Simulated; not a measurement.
Computed results, one entry a study.

```yaml
crystal:
  lattice:
    - [-7.5195, 7.5195, 2.5065]
    - [7.5195, -2.5065, 7.5195]
    - [2.5065, 7.5195, -7.5195]
  atoms:
    - { symbol: Ba, position: [0.9943000236, 0.9836331497, 0.9913375297] }
    - { symbol: Ba, position: [0.4980881717, 0.0015737264, 0.499382623] }
    - { symbol: Ba, position: [0.4432520922, 0.1380616181, 0.9466414152] }
    - { symbol: Ba, position: [0.3666485662, 0.2377766836, 0.3700027537] }
    - { symbol: Ba, position: [0.307734143, 0.3656685413, 0.8135241733] }
    - { symbol: Ba, position: [0.2453692993, 0.4807731713, 0.2519773052] }
    - { symbol: Ba, position: [0.1853800966, 0.6189291821, 0.6928275083] }
    - { symbol: Ba, position: [0.1273209517, 0.7432831563, 0.1110959122] }
    - { symbol: Ba, position: [0.0475913547, 0.8625644859, 0.5502957242] }
    - { symbol: Ba, position: [0.9444226882, 0.1408918096, 0.447959392] }
    - { symbol: Ba, position: [0.8640500688, 0.2410274655, 0.8602942489] }
    - { symbol: Ba, position: [0.8225201345, 0.3847954418, 0.3066884887] }
    - { symbol: Ba, position: [0.754759356, 0.5067236849, 0.7508765959] }
    - { symbol: Ba, position: [0.6795494313, 0.6150710529, 0.1839793918] }
    - { symbol: Ba, position: [0.6230175503, 0.7542414236, 0.6345946194] }
    - { symbol: Ba, position: [0.552073387, 0.874553354, 0.0750422184] }
kpoints:
  mp_grid: { grid: [4, 4, 4] }
scf:
  occupations: { method: fermi_dirac, width: 0.05 }
  n_extra_bands: 48
hamiltonian:
  xc: lda
  pseudopotentials: { kind: paw }
output:
  forces: true
  stress: true
  dos:
    projected: true
    de: 0.05
    e_range: [-30, 12]
    method: { smearing: { sigma: 0.1, scheme: gaussian } }
  eigenstates:
    kpoints:
      - [0.0, 0.0, 0.0]
      - [0.15, -0.05, 0.15]
      - [0.3, -0.1, 0.3]
      - [0.45, -0.15, 0.45]
      - [-0.4, -0.2, -0.4]
      - [-0.25, -0.25, -0.25]
      # [... 30 more points ...]
      - [0.125, -0.125, -0.375]
      - [0.0625, -0.3125, -0.1875]
    e_range: [-9.0, 4.0]
    unfold: { supercell_matrix: [[2, -1, 0], [1, 3, 1], [0, -1, 2]] }
# title: Effective band structure of Ba with random displacements of 0.16 Å
# method: DFT, LDA, plane-wave PAW, default files, scalar-relativistic
# program: unnamed code
# settings: cutoff 420 eV, 4×4×4 k-mesh, Fermi-Dirac occupations, smearing width 0.05 eV, photon energies (21.2, 40.8, 600, 1486.7, 5414.7) eV, gaussian fwhm 0.6 eV, lorentzian fwhm at zero 0.2 eV, sample temperature 20 K, light linear, analyser angle 10 deg from the beam (unpolarised) or the polarisation (linear), emission gaussian fwhm 0.3 eV, DOS method Gaussian, spectral half width 0.08 eV, supercell matrix ([2, -1, 0], [1, 3, 1], [0, -1, 2]), paw
# cost: 1 run, 6.4 min in all on 4 threads of AMD EPYC 7B13 (Zen 3), shared host (the runs of this entry)
# notes: At 1486.7 eV the valence spectrum has its highest listed peak within 13 eV at 0.3 eV (Ba 5d*), and the deeper Ba 5p line at 14.0 eV is higher still (without the spin–orbit splitting that a measurement shows). Spin–orbit coupling is left out, which matters for the heavy atoms here.
# least gap of the main run, on its meshes and path: under 0.05 eV or none
# weight of the stored levels near the edges (6 eV each way at most) held by levels of under half a state: 26 %, in 7.8 levels a point
# strongest listed peak within 13 eV of the zero, at 1486.7 eV: 0.3 eV binding, mostly Ba 5d*
# strongest listed peak within 13 eV of the zero, at 21.2 eV: 0.3 eV binding, mostly Ba 5d*
```

[Logs are printed without paths, hosts, clocks, repeated set-up lines and the standing remarks that a program may print on its own settings, such as how far it seeks lower states.]

[Hosts, paths, dates, database ids (printed as entryN), source tags and the programs' standing remarks are cut or masked in the printed files.]

[Maps of the electrostatic potential energy from the program leave out the sawtooth potential of an applied field or a dipole correction, so their vacuum need not be flat; work functions include it.]
